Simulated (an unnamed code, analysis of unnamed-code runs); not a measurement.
# Charge state −1 of Zn_B in BP (F-43m), part 2 of 2

Aim: the structure, spin and electronic states of Zn_B in BP (F-43m) with charge −1. The model is a cell of 64 host atoms with 1 B taken out and 1 Zn put in.

unnamed code; plane-wave PAW DFT, LDA; relaxation and single points of a defect supercell at fixed charge in a uniform background.

So far: The starting structure; Relaxing the atoms, LDA.

## Step 3: Single point

Level of this step: plane-wave PAW DFT, LDA; single point of a charged defect supercell on the structure relaxed with LDA (unnamed code).

The relaxed structure is kept and the sampling changed to a 2×2×2 shifted mesh. This run also reports how far each state near the gap is spread, and the spin density at the nuclei.

The sampling is now a 2×2×2 shifted mesh.

qm1_M2.point/input.yaml reads:

```yaml
crystal:
  checkpoint: "../qm1_M2.relax_smeared.run"
  host: checkpoint
total_charge: -1
basis:
  ecutwfc: 420
  xc_grid: 2
hamiltonian:
  xc: lda
kpoints:
  mp_grid: { grid: [2, 2, 2], shift: [0.5, 0.5, 0.5] }
magnetization:
  spin_polarized: true
  initial_magnetization: 2
  spin_locking: { lock_magnetization: hard }
scf:
  occupations: { method: fermi_dirac, width: 0.01 }
  max_iter: 80
output:
  forces: true
  eigenvalues: true
  charged_corrections:
    epsilon: 9.3
    static_epsilon: 9.45
    defect_position: [0.5, 0.5, 0.5]
  eigenstates: { localisation: true }
  populations: true
  efg: {}
  band_densities: [{ bands: [v1, v1] }, { bands: [c1, c1] }]
  write_density: true
  write_potential: true
  volumetric_format: npy
checkpoint:
  write: "../qm1_M2.point.run"
  compress: false
  write_wavefunctions: false
  write_every: 100000
```

The run is started by

```bash
$ dft run input.yaml --threads 4 --pin off --max-ram 8478MiB --backend cpu --events-out ev --progress --plain --runs-dir out
```

Numbers of over 12 decimals in the logs are rounded to 6 here.

Log:

```text
[...]
crystal.checkpoint: the structure is that of <dir>, a `relax` run, at its step 8: its result, under lda at a charge of -1 e; 64 atoms read, 0 with a starting moment; no density is read with it (checkpoint.read); crystal.structure_sha256 for this input is
[...]
Crystal: 64 atoms, lattice volume = 724.303 Å³
Basis set: ecut = 420 eV, 14147 PW (Γ), exchange–correlation on 128×128×128 points (8 copies of the dense FFT grid, shifted against one another)
Bands: 198, of which v1, the nominal top of the filled ones, is band 133 counted from 1 (132 counted from 0)
Symmetry: 1 space group operations
[...]
k-points: 4 of 8 (time reversal used)
[...]
Starting moments: Σ|m| = 2 μB on 64 of 64 sites
[...]
SCF iter   1: F=—  HF=-31160.217829 eV  |F-HF|=—  |Δ(HF+E_count)|=         —  Δρ=4.70e-2 (↑4.70e-2 ↓4.70e-2)  dr2=7.01e1  dr2_m=1.80e-2  M=2.000 μB ∫|m|=2.000 μB  β_m=0.30  ethr=3.10e-3  ⟨swp⟩=8.0  Hψ=7935  notcnv=0  defer=192
[...]
spin=Collinear: Kerker preconditioning applied to the charge; magnetization (m = ρ↑ − ρ↓) channel mixes plain (no charge-response kernel on spin).
SCF iter   2: F=—  HF=-31147.091322 eV  |F-HF|=—  |Δ(HF+E_count)|=    1.31e1  Δρ=3.27e-2 (↑3.27e-2 ↓3.27e-2)  dr2=3.39e1  dr2_m=6.96e-3  M=2.000 μB ∫|m|=2.000 μB  β_m=0.62  ethr=3.10e-3  ⟨swp⟩=2.0  Hψ=2663  notcnv=0  defer=448
[...]
SCF iter  11: F=-31134.571010 eV  HF=-31134.571010 eV  |F-HF|=5.08e-8  |Δ(HF+E_count)|=   1.05e-7  Δρ=1.02e-6 (↑1.02e-6 ↓9.84e-7)  dr2=6.46e-8  dr2_m=9.09e-11  M=2.000 μB ∫|m|=2.000 μB  ethr=3.76e-11  ⟨swp⟩=20.5  Hψ=13969  notcnv=0
SCF 1 converged in 11 iterations: F = -31134.571010 eV  dr2 = 6.46e-8
[...]
SCF converged after 11 iterations
Stability checked in part: among states of this total moment the steps that led to this state did not find it unstable. No probe was made; neither looks for a lower state of another moment (fixed_total_moment; see scf.lower_state_search)
Magnetization: 2.0000 μB (134.0000 up, 132.0000 down)
Absolute magnetization: 2.0000 μB (∫|ρ↑−ρ↓|, with the PAW one-centre terms)
[...]
Per-site moments (μB) at R_I (Å): [(0.015821, 0.805323), (0.00635332, 0.798168), (0.00635455, 0.798165), [... 61 left out ...]
Free energy (F): -31134.571010 eV
[...]
Internal energy: -31134.552928 eV  (E = F + TS)
E sigma→0 (E₀):  -31134.561969 eV
Entropy (-TS):   -0.018082 eV (-0.283 meV/atom)
Fermi energy:    10.375820 (↑ 11.201384, ↓ 9.557530) eV
[...]
--- Forces (eV/Å), atoms counted from 1 ---
  atom   1  B      0.03565784    -0.03555103    -0.03549935
  atom   2  B      0.06679005    -0.01477766    -0.07713648
  [... 5 atoms left out ...]
  atom   8  P     -0.01765996     0.18680552     0.01698505
  [... 3 atoms left out ...]
  atom  12  B      0.12201070    -0.05198613    -0.12181149
  [... 14 atoms left out ...]
  atom  27  B      0.12237838    -0.12290767    -0.05061621
  [... 3 atoms left out ...]
  atom  31  P     -0.01667922     0.01700695     0.18585195
  [... 14 atoms left out ...]
  atom  46  P     -0.18515803     0.01629822     0.01687025
  [... 3 atoms left out ...]
  atom  50  B     -0.01472705    -0.06192959    -0.06153868
  atom  51  B      0.06174578    -0.06208093     0.01403594
  [... 1 atom left out ...]
  atom  53  P     -0.18802051     0.19029478     0.18883939
  [... 3 atoms left out ...]
  atom  57  Zn     0.08658820    -0.08563240    -0.08735977
  [... 2 atoms left out ...]
  atom  60  B      0.06198081     0.01306406    -0.06167536
  [... 4 atoms left out ...]
  max |Σ_I F_I| component: 2.14e-5 eV/Å
--- PAW observables at the nuclei: V_zz in 10²¹ V/m², potentials from the cell's mean, atoms counted from 1 ---
  [... 14 lines on atoms farther from the defect left out ...]
  atom   8  P  V_zz =    -4.717417   η = 0.2266   by run symmetry: allowed
            electrostatic potential = -1497.243872 V   contact ρ = 15875.437497 e/Å³   contact ρ_s (e/Å³): all electrons +0.126668, valence +0.129774
  [... 6 lines on atoms farther from the defect left out ...]
  atom  12  B  V_zz =    -0.065434   η = 0.8835   by run symmetry: allowed
[...]
atom  27  B  V_zz =    -0.066144   η = 0.8651   by run symmetry: allowed
[...]
atom  31  P  V_zz =    -4.722455   η = 0.2256   by run symmetry: allowed
[...]
atom  46  P  V_zz =    -4.728981   η = 0.2248   by run symmetry: allowed
[...]
atom  50  B  V_zz =    +0.123875   η = 0.7843   by run symmetry: allowed
[...]
atom  51  B  V_zz =    +0.124005   η = 0.7791   by run symmetry: allowed
[...]
atom  53  P  V_zz =    -1.316095   η = 0.0036   by run symmetry: allowed
[...]
atom  57  Zn V_zz =    +5.034604   η = 0.0035   by run symmetry: allowed
[...]
atom  60  B  V_zz =    +0.124144   η = 0.7730   by run symmetry: allowed
[...]
--- Charged-cell corrections in eV (Makov–Payne, q = -1.000 e, ε = 9.300 of the electrons, 9.450 with the ions) ---
[...]
E_corr1          = +0.244589  (monopole, q²α_M/2εL)
  F Makov-Payne    = n/a  (the rows are of the electrons' constant alone; dft place-levels tells what screens the charge)
[...]
--- Band table (eV; the first three rows and the last of 8) ---
[...]
[... further k-points left out ...]
--- Löwdin populations: 64 sites ---
  site symbol       q [e]    m [muB]
     0      B      3.7224     0.0391
     1      B      3.7206     0.0158
  [... 5 atoms left out ...]
     7      P      4.7327     0.0616
  [... 3 atoms left out ...]
    11      B      3.7212     0.0340
  [... 14 atoms left out ...]
    26      B      3.7212     0.0340
  [... 3 atoms left out ...]
    30      P      4.7328     0.0614
  [... 14 atoms left out ...]
    45      P      4.7330     0.0611
  [... 3 atoms left out ...]
    49      B      3.7242     0.0303
    50      B      3.7242     0.0303
  [... 1 atom left out ...]
    52      P      4.6483     0.1813
  [... 3 atoms left out ...]
    56     Zn     10.6959     0.0261
  [... 2 atoms left out ...]
    59      B      3.7242     0.0304
  [... 4 atoms left out ...]
  spilling = 0.009316 (of n_electrons = 266.000000)
--- Band densities, each state counted as filled ---
  window                                       electrons  max residual (eV)  cut levels
  bands: [v1, v1]                    1.000000 + 1.000000             3.8e-4           2
  bands: [c1, c1]                    1.000000 + 1.000000             3.4e-4           0
```

Elapsed: 40 s, on 4 threads of Intel Xeon 6975P-C (Granite Rapids), shared host; peak memory 3.2 GiB; 2.5 min of CPU time.

Under LDA at a 2×2×2 shifted mesh the largest force component on this structure is 0.19 eV/Å, so it isn't at rest in these settings.

States next to the filling edge at the first k-point, on the run's own zero (eigenstates.tsv). The participation number counts the atoms that a state is spread over, of 64; bands count from 0.

| spin | band | energy (eV) | occupation | participation | largest share on | share |
| --- | --- | --- | --- | --- | --- | --- |
| down | 126 | 8.244 | 1.00 | 42.7 | B1 | 0.07 |
| down | 127 | 8.437 | 1.00 | 54.4 | B9 | 0.03 |
| down | 128 | 8.763 | 1.00 | 12.6 | P8 | 0.22 |
| down | 129 | 8.796 | 1.00 | 48.0 | P46 | 0.04 |
| down | 130 | 8.862 | 1.00 | 44.8 | P53 | 0.06 |
| down | 131 | 9.541 | 0.84 | 22.6 | P46 | 0.11 |
| down | 132 | 9.666 | 0.00 | 22.9 | P53 | 0.14 |
| down | 133 | 11.240 | 0.00 | 60.3 | P64 | 0.02 |
| down | 134 | 11.255 | 0.00 | 60.6 | P5 | 0.02 |
| down | 135 | 11.270 | 0.00 | 60.2 | P30 | 0.02 |
| down | 136 | 11.778 | 0.00 | 61.3 | P16 | 0.02 |
| up | 128 | 8.700 | 1.00 | 12.6 | P8 | 0.22 |
| up | 129 | 8.760 | 1.00 | 47.5 | P46 | 0.04 |
| up | 130 | 8.806 | 1.00 | 44.8 | P53 | 0.06 |
| up | 131 | 9.488 | 1.00 | 23.6 | P46 | 0.10 |
| up | 132 | 9.569 | 1.00 | 25.8 | P53 | 0.12 |
| up | 133 | 11.194 | 0.68 | 60.8 | P64 | 0.02 |
| up | 134 | 11.221 | 0.13 | 60.6 | B4 | 0.02 |
| up | 135 | 11.239 | 0.02 | 60.2 | P30 | 0.02 |
| up | 136 | 11.739 | 0.00 | 61.2 | P14 | 0.02 |
| up | 137 | 11.758 | 0.00 | 63.1 | P61 | 0.02 |
| up | 138 | 11.767 | 0.00 | 61.9 | P61 | 0.02 |

Löwdin populations of the atoms near the centre, and their excess over far atoms of the same element, which can also hold differences between inequivalent host sites (the log counts sites from 0):

| atom | distance from the centre (Å) | electrons | excess |
| --- | --- | --- | --- |
| Zn57 | 0.02 | 10.696 | - |
| P8 | 2.16 | 4.733 | 0.507 |
| P31 | 2.16 | 4.733 | 0.507 |
| P46 | 2.16 | 4.733 | 0.508 |
| P53 | 2.18 | 4.648 | 0.423 |
| B50 | 3.21 | 3.724 | -0.004 |
| B51 | 3.21 | 3.724 | -0.004 |
| B60 | 3.22 | 3.724 | -0.004 |

The largest moments in the atoms' spheres: P53 0.05, Zn57 0.04, P8 0.02, P31 0.02, P46 0.02, B9 0.02 μB.

Isotropic hyperfine couplings from the contact spin densities (Fermi contact term with core polarisation, no dipolar part), the largest:

| atom | isotope | distance from the centre (Å) | contact spin density (e/Å³) | A (MHz) |
| --- | --- | --- | --- | --- |
| P53 | 31P | 2.18 | 0.270 | 36.2 |
| P13 | 31P | 5.81 | 0.258 | 34.7 |
| P5 | 31P | 4.91 | 0.215 | 28.9 |
| P29 | 31P | 4.91 | 0.215 | 28.9 |
| P45 | 31P | 4.91 | 0.215 | 28.8 |
| P56 | 31P | 4.93 | 0.197 | 26.4 |
| P55 | 31P | 4.93 | 0.197 | 26.4 |
| P54 | 31P | 4.92 | 0.197 | 26.4 |
| P64 | 31P | 5.83 | 0.192 | 25.8 |
| P39 | 31P | 5.83 | 0.192 | 25.8 |

Spin density in the ac plane at fractional y = 0.500, through the centre, with atoms of B and Zn within 0.45 Å of it.

Ten even steps from '_' (0.05 × 1e-2 e/Å³) to '@' (4.75 × 1e-2 e/Å³), each cell a mean:
```
::::..________________________________________....
......__________________________________________..
__________________________________________________
________......____________________________________
________::--..________________________....________
________..::....__________________________________
____________..::..________________________________
____________....__________________________________
____________________..........____________________
__________________..::::........__________________
__________________..::::::......________________..
__________________....::@@**....______________....
__________________......++==..::..________________
__________________..........::--::________________
____________________..__..::----..________________
__________________________......__________________
__________________________________..::..__________
__________________________________....__..________
________....______________________..__::--..______
______________________________________::::::______
______________________________________......______
..______________________________________________..
::..__________________....____________________::--
......________________..____________________..::::
```
Columns run along a (9.0 Å), rows up along c (9.0 Å). Atoms in or near the plane, at fractional coordinates: B at (0.00, 0.00), B at (0.25, 0.25), B at (0.00, 0.50), B at (0.25, 0.75), B at (0.50, 0.00), B at (0.75, 0.25), Zn at (0.50, 0.50), B at (0.75, 0.75).

Electrostatic potential energy in the ac plane at fractional y = 0.500, through the centre, with atoms of B and Zn within 0.45 Å of it. With pseudopotentials it is smooth inside the atoms' cores, unlike the true potential.

Values in eV, 13 rows by 16 columns, each cell a mean:
```
-22   3  10  11  12  10   7 -14 -22   3  10  11  12  10   7 -14
  9   8   8   8   9   8   7   9   9   8   8   9   8   8   7   9
 12  10   6 -19 -26   3  10  11  12  10   8 -16 -28   0  10  11
 12  11   6 -23 -30   3  11  12  12  12   8 -18 -31  -2  10  11
 10   8   7   7   7   9  10  10  10  10   9   8   7   8   8  10
-13   5   9  11  12  11   5 -15 -19   0  10  12  11  10   7  -6
-39  -2  10  12  12  12   0 -29 -34 -10  11  12  12  11   6 -28
  0   7   8  10  11  11   8  -4  -7   5  10  11  11   9   7   3
 11   9   7   3   1   8  10  11  11  11   9   3   0   6   8  10
 12  11   5 -30 -38   1  11  12  12  11   7 -27 -39  -4  10  12
 11  10   7  -8 -12   5   9  11  11  10   8  -5 -13   4   9  11
  5   7   8  10  10   8   7   6   5   7   8  10  10   9   8   6
-34   0  10  11  12  11   7 -24 -33  -1  10  11  12  11   7 -24
```
Columns run along a (9.0 Å; values clipped at the 3rd and 97th percentile), rows up along c (9.0 Å). Atoms in or near the plane, at fractional coordinates: B at (0.00, 0.00), B at (0.25, 0.25), B at (0.00, 0.50), B at (0.25, 0.75), B at (0.50, 0.00), B at (0.75, 0.25), Zn at (0.50, 0.50), B at (0.75, 0.75).

Valence density in the ac plane at fractional y = 0.500, through the centre, with atoms of B and Zn within 0.45 Å of it. It is the smooth field of the valence electrons, not physical close to the nuclei.

Values in e/Å³, 13 rows by 16 columns, each cell a mean:
```
 1  0  0  0  0  0  0  1  1  1  0  0  0  0  0  1
 0  0  0  0  0  0  0  0  0  0  0  0  0  0  0  0
 0  0  0  1  1  1  0  0  0  0  0  1  1  1  0  0
 0  0  0  1  1  0  0  0  0  0  0  1  1  1  0  0
 0  0  0  0  0  0  0  0  0  0  0  0  0  0  0  0
 1  0  0  0  0  0  0  2  4  1  0  0  0  0  0  1
 1  1  0  0  0  0  1 10 16  1  0  0  0  0  0  1
 1  0  0  0  0  0  0  1  1  0  0  0  0  0  0  0
 0  0  0  0  0  0  0  0  0  0  0  0  1  0  0  0
 0  0  0  1  1  1  0  0  0  0  0  1  1  1  0  0
 0  0  0  1  1  0  0  0  0  0  0  1  1  0  0  0
 0  0  0  0  0  0  0  0  0  0  0  0  0  0  0  0
 1  1  0  0  0  0  0  1  1  1  0  0  0  0  0  1
```
Columns run along a (9.0 Å), rows up along c (9.0 Å). Atoms in or near the plane, at fractional coordinates: B at (0.00, 0.00), B at (0.25, 0.25), B at (0.00, 0.50), B at (0.25, 0.75), B at (0.50, 0.00), B at (0.75, 0.25), Zn at (0.50, 0.50), B at (0.75, 0.75).

From the caveats of place-levels on the LDA run of this state at a 2×2×2 shifted mesh, each cut to its opening words:

- charge −1 (2 μB): it parts from the run at its places by a charge that spreads by about 3.4 Å along one vector (1.6 Å or more is wide), by its potential at epsilon 9.3, taken [...]
- charge −1 (2 μB): its alignment with the host at atomic sites is doubtful: the mean over the far sites moves by -0.1049 eV from their farther parts to their nearer, more than [...]
- charge −1 (2 μB): the host's ions (past the first shell or, of a walk that freed a part, those that it held) aren't shown at rest: they stand up to 0.060 Å off their sites, [...]
- charge −1 (2 μB): its sublattices stand up to 0.0031 Å off the host's, which by the two runs' forces adds about +0.01 eV to its energy against the host's, and moves the band [...]
- charge −1 (2 μB): its moments are held at its close (magnetization.spin_locking), by a field of 0.822 eV a Bohr magneton, and its energy and levels are of the state that this [...]

## Step 4: What came out

```json
{
  "charge": "−1",
  "total moment": "2.00 μB, locked in the input",
  "energy over the lowest state of this charge, uncorrected": "1.62 eV",
  "energy gained in the first finished relaxation of this state as set up": "4.10 eV, from the randomly displaced start",
  "largest displacement from the ideal sites": "0.23 Å",
  "neighbours of Zn57": "P 2.16, P 2.16, P 2.16, P 2.20, B 3.21, B 3.21, B 3.21, B 3.23, B 3.23, B 3.23, B 3.23, B 3.23, B 3.23, B 3.23 Å",
  "move of Zn57 off its site": "0.02 Å",
  "states at the filling edge": "filled in part"
}
```

At charge −1 the cell relaxes by 4.10 eV from its start (a figure that depends in part on that start) in its first finished relaxation; after the last one (LDA) atoms stand up to 0.23 Å from the ideal sites. place-levels (LDA) holds charge −1 at 0 μB (lowest) and 2 μB (1.61 eV over the lowest), and puts (0/−1) at 0.15 eV above the valence top, with a gap of 1.14 eV. Another run of this charge, with another spin or start, lies 1.62 eV lower under LDA at a 2×2×2 shifted mesh, so this is not the ground state. The energy fell by 4.096 eV from the randomly displaced start; against the sites as typed, P53 ends farthest off, by 0.23 Å, once the mean shift is taken out. Under LDA at a 2×2×2 shifted mesh, some levels at the filling edge are filled in part, under a smearing of 0.01 eV. Under LDA the spin or a carrier reads as spread out; as far as it is, those hyperfine couplings shrink as the cell grows and aren't those of a centre alone. Keep in mind: the images are only 9.0 Å apart; LDA makes the gap too small and tends to spread out bound carriers; force components of up to 0.19 eV/Å remain in a run at the final settings.

[Logs are printed without paths, hosts, clocks, repeated set-up lines and the standing remarks that a program may print on its own settings, such as how far it seeks lower states.]

[Hosts, paths, dates, database ids (printed as entryN), source tags and the programs' standing remarks are cut or masked in the printed files.]

[A defect's name tells the site on which it was built; relaxed atoms can leave that site.]

[For some hosts the program warned that the k-mesh of the response run may be too coarse for force constants and the static dielectric constant; such warnings are not shown here.]
